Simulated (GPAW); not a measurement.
# Hg2MoO4 (C2/c): the O K absorption edge

What does one-electron theory with a core hole give for the O K edge of Hg2MoO4 (C2/c)?

Main program and level: GPAW 26.7.0; X-ray absorption from dipole matrix elements to empty bands, plane-wave PAW LDA, without spin-orbit coupling.

This is a report of a sequence of runs, with most program output left out.

### Step 1. The starting structure

The structure is monoclinic, space group C2/c (No. 15). Conventional cell: a = 8.792 Å, b = 11.746 Å, c = 4.928 Å, α = 90.00°, β = 115.01°, γ = 90.00°. Nearest to Hg lie 3 O at 2.17 to 2.61 Å and 1 Hg at 2.57 Å. Nearest to Mo lie 4 O at 1.74 to 1.90 Å. O has 1 Mo at 1.74 Å and 2 Hg at 2.57 to 2.61 Å nearest. O has 1 Mo at 1.90 Å and 1 Hg at 2.17 Å nearest. Farther neighbours and most contacts between anions are not listed.

### Step 2. Ground state of the crystal

The ground state comes first: it tells whether the system has a gap, which decides how the excited electron is treated.

Contents of scf.py:

```python
import numpy as np
from ase import Atoms
from ase.parallel import parprint, paropen
from gpaw import GPAW, PW, FermiDirac, Mixer, MixerDif, setup_paths
from gpaw.test import gen
setup_paths.insert(0, '.')
gen('O', name='nch1s', xcname='LDA', corehole=(1, 0, 0), write_xml=True)
from gpaw.mpi import world
world.barrier()

atoms = Atoms('Hg4Mo2O8',
    cell=[[4.39588908, -5.87292667, 0],
     [4.39588908, 5.87292667, 0],
     [-2.08348748, 0, 4.46607837]],
    scaled_positions=[[0.2488722, 0.46673166, 0.51941088],
     [0.53326834, 0.7511278, 0.98058912],
     [0.7511278, 0.53326834, 0.48058912],
     [0.46673166, 0.2488722, 0.01941088],
     [0.10068584, 0.89931416, 0.25],
     [0.89931416, 0.10068584, 0.75],
     [0.0523313, 0.66700393, 0.30234592],
     [0.18285965, 0.08617362, 0.64316242],
     [0.08617362, 0.18285965, 0.14316242],
     [0.9476687, 0.33299607, 0.69765408],
     [0.91382638, 0.81714035, 0.85683758],
     [0.81714035, 0.91382638, 0.35683758],
     [0.66700393, 0.0523313, 0.80234592],
     [0.33299607, 0.9476687, 0.19765408]],
    pbc=True)
atoms.calc = calc = GPAW(legacy_gpaw=True, mode=PW(500, force_complex_dtype=True), xc='LDA', setups={6: 'nch1s'},
    kpts={'size': (2, 2, 3), 'gamma': True}, occupations=FermiDirac(0.05),
    charge=0, mixer=Mixer(0.1, 5, 50), maxiter=150,
    convergence={'density': 0.0001, 'eigenstates': 1e-6}, txt='scf.txt')
energy = atoms.get_potential_energy() + calc.get_reference_energy()
ef = calc.get_fermi_level()
out = dict(energy=energy, fermi=ef, forces=atoms.get_forces().tolist())
parprint(f'all-electron energy {energy:.4f} eV, Fermi level {ef:.4f} eV')
ev = np.array([[calc.get_eigenvalues(k, s) for k in range(len(calc.get_ibz_k_points()))] for s in range(calc.get_number_of_spins())])
out['homo'], out['lumo'], out['counts'] = ev[ev < ef].max(), ev[ev > ef].min(), sorted(set((ev < ef).sum((0, 2)).tolist()))
out['filled'] = (ev[:, 0] < ef).sum(1).tolist()
import json
with paropen('out.json', 'w') as f:
    json.dump(out, f)
```

On the command line:

```bash
OMP_NUM_THREADS=1 mpirun -n 4 gpaw python scf.py
```

Elapsed: 39 s, on 4 MPI ranks of Intel Xeon Platinum 8488C (Sapphire Rapids), shared host; peak memory 0.32 GiB.

The mesh shows a gap of 2.06 eV, so the hole is first treated in a charged cell, without the excited electron.

### Step 3. Cell without a hole, the energy reference

The photon energy needs a difference of total energies, so the cell and mesh of the coming hole run are first run without a hole.

This run holds the same structure in another cell (a 7.336 → 4.928 Å, c 4.928 → 7.336 Å, α 104.7 → 106.4°, γ 106.4 → 104.7°).

Contents of scf.py:

```python
import numpy as np
from ase import Atoms
from ase.parallel import parprint, paropen
from gpaw import GPAW, PW, FermiDirac, Mixer, MixerDif, setup_paths
from gpaw.test import gen
setup_paths.insert(0, '.')
gen('O', name='nch1s', xcname='LDA', corehole=(1, 0, 0), write_xml=True)
from gpaw.mpi import world
world.barrier()

atoms = Atoms('Hg4Mo2O8',
    cell=[[-2.08348748, 0, 4.46607837],
     [4.39588908, -5.87292667, 0],
     [4.39588908, 5.87292667, 0]],
    scaled_positions=[[0.51941088, 0.2488722, 0.46673166],
     [0.98058912, 0.53326834, 0.7511278],
     [0.48058912, 0.7511278, 0.53326834],
     [0.01941088, 0.46673166, 0.2488722],
     [0.25, 0.10068584, 0.89931416],
     [0.75, 0.89931416, 0.10068584],
     [0.30234592, 0.0523313, 0.66700393],
     [0.64316242, 0.18285965, 0.08617362],
     [0.14316242, 0.08617362, 0.18285965],
     [0.69765408, 0.9476687, 0.33299607],
     [0.85683758, 0.91382638, 0.81714035],
     [0.35683758, 0.81714035, 0.91382638],
     [0.80234592, 0.66700393, 0.0523313],
     [0.19765408, 0.33299607, 0.9476687]],
    pbc=True)
atoms.calc = calc = GPAW(legacy_gpaw=True, mode=PW(500, force_complex_dtype=True), xc='LDA', setups={6: 'nch1s'},
    kpts={'size': (3, 2, 2), 'gamma': True}, occupations=FermiDirac(0.02),
    charge=0, mixer=Mixer(0.1, 5, 50), maxiter=150,
    convergence={'density': 0.0001, 'eigenstates': 1e-6}, txt='scf.txt')
energy = atoms.get_potential_energy() + calc.get_reference_energy()
ef = calc.get_fermi_level()
out = dict(energy=energy, fermi=ef, forces=atoms.get_forces().tolist())
parprint(f'all-electron energy {energy:.4f} eV, Fermi level {ef:.4f} eV')
ev = np.array([[calc.get_eigenvalues(k, s) for k in range(len(calc.get_ibz_k_points()))] for s in range(calc.get_number_of_spins())])
out['homo'], out['lumo'], out['counts'] = ev[ev < ef].max(), ev[ev > ef].min(), sorted(set((ev < ef).sum((0, 2)).tolist()))
out['filled'] = (ev[:, 0] < ef).sum(1).tolist()
import json
with paropen('out.json', 'w') as f:
    json.dump(out, f)
```

Run time: 35 s. Hardware: 4 MPI ranks; peak memory 0.35 GiB.

Reference energy: -2367817.007 eV with the cores included.

### Step 4. Spectrum with FCH, O atom 7

The holes are 4.9 Å apart. In GPAW the data set carries the hole's charge, so charge=0 means a charged cell and charge=-1 a neutral one. The excited electron is left out and a uniform background balances the charge. After the field has converged, empty bands are computed with the density fixed and the dipole matrix elements are summed.

The absorber has 1 Mo at 1.74 Å (terminal, site symmetry 1).

Contents of xas.py:

```python
import numpy as np
from ase import Atoms
from ase.parallel import parprint, paropen
from gpaw import GPAW, PW, FermiDirac, Mixer, MixerDif, setup_paths
from gpaw.test import gen
setup_paths.insert(0, '.')
gen('O', name='fch1s', xcname='LDA', corehole=(1, 0, 1), write_xml=True)
from gpaw.mpi import world
world.barrier()

atoms = Atoms('Hg4Mo2O8',
    cell=[[-2.08348748, 0, 4.46607837],
     [4.39588908, -5.87292667, 0],
     [4.39588908, 5.87292667, 0]],
    scaled_positions=[[0.51941088, 0.2488722, 0.46673166],
     [0.98058912, 0.53326834, 0.7511278],
     [0.48058912, 0.7511278, 0.53326834],
     [0.01941088, 0.46673166, 0.2488722],
     [0.25, 0.10068584, 0.89931416],
     [0.75, 0.89931416, 0.10068584],
     [0.30234592, 0.0523313, 0.66700393],
     [0.64316242, 0.18285965, 0.08617362],
     [0.14316242, 0.08617362, 0.18285965],
     [0.69765408, 0.9476687, 0.33299607],
     [0.85683758, 0.91382638, 0.81714035],
     [0.35683758, 0.81714035, 0.91382638],
     [0.80234592, 0.66700393, 0.0523313],
     [0.19765408, 0.33299607, 0.9476687]],
    pbc=True)
atoms.calc = calc = GPAW(legacy_gpaw=True, mode=PW(500, force_complex_dtype=True), xc='LDA', setups={6: 'fch1s'},
    kpts={'size': (3, 2, 2), 'gamma': True}, occupations=FermiDirac(0.02),
    charge=0, mixer=Mixer(0.1, 5, 50), maxiter=150,
    convergence={'density': 0.0001, 'eigenstates': 1e-6}, txt='scf.txt')
energy = atoms.get_potential_energy() + calc.get_reference_energy()
ef = calc.get_fermi_level()
out = dict(energy=energy, fermi=ef, forces=atoms.get_forces().tolist())
parprint(f'all-electron energy {energy:.4f} eV, Fermi level {ef:.4f} eV')
ev = np.array([[calc.get_eigenvalues(k, s) for k in range(len(calc.get_ibz_k_points()))] for s in range(calc.get_number_of_spins())])
out['homo'], out['lumo'], out['counts'] = ev[ev < ef].max(), ev[ev > ef].min(), sorted(set((ev < ef).sum((0, 2)).tolist()))
out['filled'] = (ev[:, 0] < ef).sum(1).tolist()

from ase.units import Ha
from gpaw.xas import dipole_matrix_elements
nb = int(calc.get_number_of_electrons() / 2) + 150
top, nb = nb, nb + 8 + nb // 12
nscf = calc.fixed_density(kpts={'size': (4, 3, 3), 'gamma': True}, nbands=nb,
    convergence={'bands': top, 'eigenstates': 5e-3}, maxiter=60, txt='nscf.txt')
cell = atoms.cell.array
ops = [cell.T @ U.T @ np.linalg.inv(cell.T) for U in nscf.wfs.kd.symmetry.op_scc]
filled = [74]  # bands filled in the ground state, by spin
E = np.arange(-6, 34, 0.1)
fwhm = np.interp(E, [4, 25], [0.9, 3.5])
Y, X, zero, highest = 0, 0, 1e9, 1e9
for spin in range(nscf.get_number_of_spins()):
    wfs = nscf.wfs
    mine = wfs.bd.get_slice()  # this rank's bands
    A = dipole_matrix_elements(wfs.setups[6])
    eps = np.zeros((wfs.kd.nibzkpts, nb))
    d = np.zeros((3, A.shape[1], wfs.kd.nibzkpts, nb), complex)
    for kpt in wfs.kpt_u:
        if kpt.s == spin and 6 in kpt.P_ani:
            eps[kpt.k, mine] = kpt.eps_n * Ha
            d[:, :, kpt.k, mine] = (kpt.weight * wfs.nspins / 2) ** 0.5 * np.inner(A, kpt.P_ani[6])
    world.sum(eps)
    world.sum(d)
    T = np.einsum('amkn,bmkn->abkn', d, d.conj()).real
    T = sum(np.einsum('ai,ijkn,bj->abkn', R, T, R) for R in ops) / len(ops)
    empty = np.ones_like(eps, bool) & (np.arange(nb) >= filled[spin])
    zero, highest = min(zero, eps[empty].min()), min(highest, eps[:, top - 1].min())
    lines = [(eps, T, empty)] if spin == 0 else lines + [(eps, T, empty)]
for eps, T, empty in lines:
    f = np.einsum('aakn->akn', T).reshape(3, -1)
    x = eps.ravel() - zero
    w = np.interp(x, E, fwhm) / 2.35482
    g = np.exp(-0.5 * ((E[:, None] - x) / w) ** 2) / (w * (2 * np.pi) ** 0.5)
    Y = Y + (f * empty.ravel()) @ g.T
    X = X + (f * ~empty.ravel()) @ g.T
out.update(E=E.round(2).tolist(), xas=Y.tolist(), xes=X.tolist(), zero=zero, valid=highest - zero, nk=len(eps), nb=nb)
for i in range(0, len(E), 10):
    parprint(f'{E[i]:7.2f}', *(f'{v:10.3e}' for v in Y[:, i]))
import json
with paropen('out.json', 'w') as f:
    json.dump(out, f)
```

On the command line:

```bash
OMP_NUM_THREADS=1 mpirun -n 4 gpaw python xas.py
```

Elapsed: 2.2 min, on 4 MPI ranks; peak memory 0.58 GiB; 9 min of CPU time.

The O K spectrum, O atom 7, full core hole (charged cell) (energy from the lowest empty level; intensity scaled to a mean of 1 over the first 20 eV; polarised curves are means over the symmetry-equivalent atoms):

| E (eV) | isotropic | ε ∥ x | ε ∥ y | ε ∥ z |
| --- | --- | --- | --- | --- |
| -2.00 | 0.00 | 0.00 | 0.00 | 0.00 |
| -1.25 | 0.00 | 0.00 | 0.00 | 0.00 |
| -0.50 | 0.28 | 0.13 | 0.22 | 0.50 |
| 0.25 | 2.85 | 1.23 | 2.55 | 4.79 |
| 1.00 | 1.85 | 0.89 | 2.08 | 2.56 |
| 1.75 | 0.75 | 0.60 | 0.87 | 0.77 |
| 2.50 | 0.78 | 0.95 | 0.81 | 0.58 |
| 3.25 | 1.57 | 2.50 | 1.76 | 0.43 |
| 4.00 | 2.17 | 4.11 | 2.03 | 0.36 |
| 4.75 | 1.15 | 1.84 | 1.22 | 0.39 |
| 5.50 | 0.89 | 1.13 | 1.06 | 0.50 |
| 6.25 | 0.90 | 1.09 | 0.97 | 0.64 |
| 7.00 | 0.83 | 1.01 | 0.92 | 0.56 |
| 7.75 | 0.74 | 0.78 | 0.92 | 0.54 |
| 8.50 | 0.75 | 0.80 | 0.80 | 0.66 |
| 9.25 | 0.90 | 0.93 | 0.68 | 1.09 |
| 10.00 | 0.99 | 0.80 | 0.67 | 1.51 |
| 10.75 | 0.89 | 0.65 | 0.70 | 1.32 |
| 11.50 | 0.81 | 0.63 | 0.80 | 0.99 |
| 12.25 | 0.80 | 0.65 | 0.90 | 0.86 |
| 13.00 | 0.76 | 0.60 | 0.90 | 0.79 |
| 13.75 | 0.72 | 0.58 | 0.89 | 0.70 |
| 14.50 | 0.73 | 0.65 | 0.89 | 0.65 |
| 15.25 | 0.73 | 0.73 | 0.83 | 0.62 |
| 16.00 | 0.69 | 0.76 | 0.70 | 0.60 |
| 16.75 | 0.66 | 0.76 | 0.60 | 0.61 |
| 17.50 | 0.69 | 0.79 | 0.61 | 0.67 |
| 18.25 | 0.78 | 0.88 | 0.70 | 0.77 |
| 19.00 | 0.91 | 1.01 | 0.82 | 0.89 |
| 19.75 | 1.01 | 1.13 | 0.93 | 0.98 |
| 20.50 | 1.08 | 1.19 | 1.02 | 1.02 |
| 21.25 | 1.09 | 1.15 | 1.09 | 1.02 |
| 22.00 | 1.04 | 1.04 | 1.11 | 0.98 |
| 22.75 | 0.96 | 0.90 | 1.07 | 0.92 |
| 23.50 | 0.88 | 0.77 | 0.99 | 0.87 |
| 24.25 | 0.80 | 0.69 | 0.87 | 0.83 |
| 25.00 | 0.75 | 0.66 | 0.78 | 0.82 |
| 25.75 | 0.74 | 0.67 | 0.72 | 0.83 |
| 26.50 | 0.75 | 0.70 | 0.70 | 0.85 |
| 27.25 | 0.78 | 0.75 | 0.71 | 0.88 |
| 28.00 | 0.81 | 0.80 | 0.73 | 0.91 |
| 28.75 | 0.84 | 0.83 | 0.76 | 0.94 |
| 29.50 | 0.88 | 0.85 | 0.79 | 0.99 |
| 30.25 | 0.91 | 0.87 | 0.82 | 1.05 |
| 31.00 | 0.94 | 0.90 | 0.83 | 1.10 |
| 31.75 | 0.96 | 0.91 | 0.84 | 1.12 |

Main maxima below 24 eV (height): 0.5 eV (3.18), 3.8 eV (2.28), 10.0 eV (0.99) and 21.0 eV (1.09). A K edge sees empty p states; the first features are O p mixed into the empty d states of the Mo neighbours, and the broad ones above probably into the cations' higher empty bands.

The hole costs E(hole) − E(ground) = 529.03 eV, and the lowest empty level of the hole cell on the spectrum's mesh lies at 4.86 eV, which puts the zero at 533.89 eV. One term is added: -8.83 eV, since the hole is spin-paired here and a spin-polarised one costs that much less in the free atom (computed apart). The photon energy is then 525.06 eV. The functional and the charged cell's background leave an error in such absolute values: in the free atom LDA prices this hole 4.1 eV below PBE (computed apart), and PBE is itself good to a few eV.

### Step 5. Spectrum with FCH, O atom 8

The holes are 4.9 Å apart. The excited electron is left out and a uniform background balances the charge. After the field has converged, empty bands are computed with the density fixed and the dipole matrix elements are summed.

The absorber has 1 Mo at 1.90 Å, 1 Hg at 2.17 Å and 1 Mo at 2.29 Å (distorted trigonal planar, site symmetry 1).

Edit xas.py of step 4 so:

```diff
@@ -29,3 +29,3 @@
     pbc=True)
-atoms.calc = calc = GPAW(legacy_gpaw=True, mode=PW(500, force_complex_dtype=True), xc='LDA', setups={6: 'fch1s'},
+atoms.calc = calc = GPAW(legacy_gpaw=True, mode=PW(500, force_complex_dtype=True), xc='LDA', setups={7: 'fch1s'},
     kpts={'size': (3, 2, 2), 'gamma': True}, occupations=FermiDirac(0.02),
@@ -56,3 +56,3 @@
     mine = wfs.bd.get_slice()  # this rank's bands
-    A = dipole_matrix_elements(wfs.setups[6])
+    A = dipole_matrix_elements(wfs.setups[7])
     eps = np.zeros((wfs.kd.nibzkpts, nb))
@@ -60,5 +60,5 @@
     for kpt in wfs.kpt_u:
-        if kpt.s == spin and 6 in kpt.P_ani:
+        if kpt.s == spin and 7 in kpt.P_ani:
             eps[kpt.k, mine] = kpt.eps_n * Ha
-            d[:, :, kpt.k, mine] = (kpt.weight * wfs.nspins / 2) ** 0.5 * np.inner(A, kpt.P_ani[6])
+            d[:, :, kpt.k, mine] = (kpt.weight * wfs.nspins / 2) ** 0.5 * np.inner(A, kpt.P_ani[7])
     world.sum(eps)
```

Elapsed: 2.3 min, on 4 MPI ranks; peak memory 0.58 GiB; 9.1 min of CPU time.

The O K spectrum, O atom 8, full core hole (charged cell) (energy from the lowest empty level; intensity scaled to a mean of 1 over the first 20 eV; polarised curves are means over the symmetry-equivalent atoms):

| E (eV) | isotropic | ε ∥ x | ε ∥ y | ε ∥ z |
| --- | --- | --- | --- | --- |
| -2.0 | 0.00 | 0.00 | 0.00 | 0.00 |
| -1.4 | 0.00 | 0.00 | 0.00 | 0.00 |
| -0.8 | 0.01 | 0.01 | 0.00 | 0.01 |
| -0.2 | 0.21 | 0.21 | 0.14 | 0.28 |
| 0.4 | 1.02 | 1.30 | 0.55 | 1.21 |
| 1.0 | 1.81 | 2.28 | 0.73 | 2.40 |
| 1.6 | 1.83 | 1.83 | 0.73 | 2.93 |
| 2.2 | 1.09 | 1.04 | 0.61 | 1.63 |
| 2.8 | 0.77 | 0.60 | 0.74 | 0.98 |
| 3.4 | 1.23 | 0.72 | 1.34 | 1.62 |
| 4.0 | 1.30 | 0.70 | 1.77 | 1.43 |
| 4.6 | 1.55 | 0.89 | 2.52 | 1.24 |
| 5.2 | 1.53 | 1.06 | 2.29 | 1.23 |
| 5.8 | 1.12 | 0.96 | 1.36 | 1.04 |
| 6.4 | 0.86 | 0.78 | 0.88 | 0.93 |
| 7.0 | 0.74 | 0.54 | 0.76 | 0.90 |
| 7.6 | 0.71 | 0.50 | 0.81 | 0.81 |
| 8.2 | 0.61 | 0.54 | 0.74 | 0.56 |
| 8.8 | 0.61 | 0.62 | 0.69 | 0.50 |
| 9.4 | 0.70 | 0.78 | 0.66 | 0.66 |
| 10.0 | 0.81 | 0.93 | 0.59 | 0.90 |
| 10.6 | 0.93 | 1.04 | 0.57 | 1.17 |
| 11.2 | 1.06 | 1.12 | 0.65 | 1.42 |
| 11.8 | 1.18 | 1.15 | 0.79 | 1.61 |
| 12.4 | 1.23 | 1.08 | 0.92 | 1.68 |
| 13.0 | 1.19 | 0.97 | 0.99 | 1.60 |
| 13.6 | 1.10 | 0.91 | 0.98 | 1.42 |
| 14.2 | 1.00 | 0.90 | 0.92 | 1.18 |
| 14.8 | 0.89 | 0.89 | 0.86 | 0.93 |
| 15.4 | 0.80 | 0.87 | 0.81 | 0.71 |
| 16.0 | 0.73 | 0.85 | 0.77 | 0.57 |
| 16.6 | 0.70 | 0.84 | 0.75 | 0.52 |
| 17.2 | 0.71 | 0.85 | 0.75 | 0.54 |
| 17.8 | 0.75 | 0.87 | 0.80 | 0.58 |
| 18.4 | 0.81 | 0.91 | 0.88 | 0.63 |
| 19.0 | 0.85 | 0.95 | 0.95 | 0.65 |
| 19.6 | 0.88 | 0.98 | 1.00 | 0.65 |
| 20.2 | 0.87 | 0.97 | 1.01 | 0.64 |
| 20.8 | 0.84 | 0.94 | 0.98 | 0.61 |
| 21.4 | 0.80 | 0.88 | 0.94 | 0.58 |
| 22.0 | 0.75 | 0.82 | 0.87 | 0.55 |
| 22.6 | 0.71 | 0.78 | 0.80 | 0.54 |
| 23.2 | 0.67 | 0.75 | 0.73 | 0.52 |
| 23.8 | 0.64 | 0.72 | 0.67 | 0.52 |
| 24.4 | 0.62 | 0.70 | 0.63 | 0.52 |
| 25.0 | 0.61 | 0.68 | 0.63 | 0.53 |
| 25.6 | 0.62 | 0.66 | 0.65 | 0.56 |
| 26.2 | 0.65 | 0.65 | 0.69 | 0.60 |
| 26.8 | 0.68 | 0.66 | 0.74 | 0.65 |
| 27.4 | 0.72 | 0.68 | 0.80 | 0.69 |
| 28.0 | 0.77 | 0.71 | 0.85 | 0.73 |
| 28.6 | 0.81 | 0.76 | 0.91 | 0.76 |
| 29.2 | 0.85 | 0.82 | 0.95 | 0.77 |
| 29.8 | 0.88 | 0.88 | 0.98 | 0.79 |
| 30.4 | 0.91 | 0.92 | 0.99 | 0.83 |
| 31.0 | 0.94 | 0.95 | 0.99 | 0.87 |
| 31.6 | 0.96 | 0.96 | 0.98 | 0.93 |

Main maxima below 24 eV (height): 1.3 eV (1.95), 3.7 eV (1.33), 4.9 eV (1.65), 12.4 eV (1.23) and 19.8 eV (0.88). 

The hole costs E(hole) − E(ground) = 528.92 eV, and the lowest empty level of the hole cell on the spectrum's mesh lies at 5.01 eV, which puts the zero at 533.93 eV. With the free-atom term of -8.83 eV for this edge, the photon energy is 525.10 eV.

(Part 1 of 2 ends here.)

[Logs are printed without paths, hosts, clocks, repeated set-up lines and the standing remarks that a program may print on its own settings, such as how far it seeks lower states.]

[Hosts, paths, dates, database ids (printed as entryN), source tags and the programs' standing remarks are cut or masked in the printed files.]

[Lists of maxima count a maximum above −3 eV only where it reaches 4 % of the highest in the window and stands out from its surroundings by 2 % of it (1.5 % where it reaches 55 %); shoulders and weaker maxima are passed over, and of the rest the first, up to two pre-edge ones and the few strongest are named.]
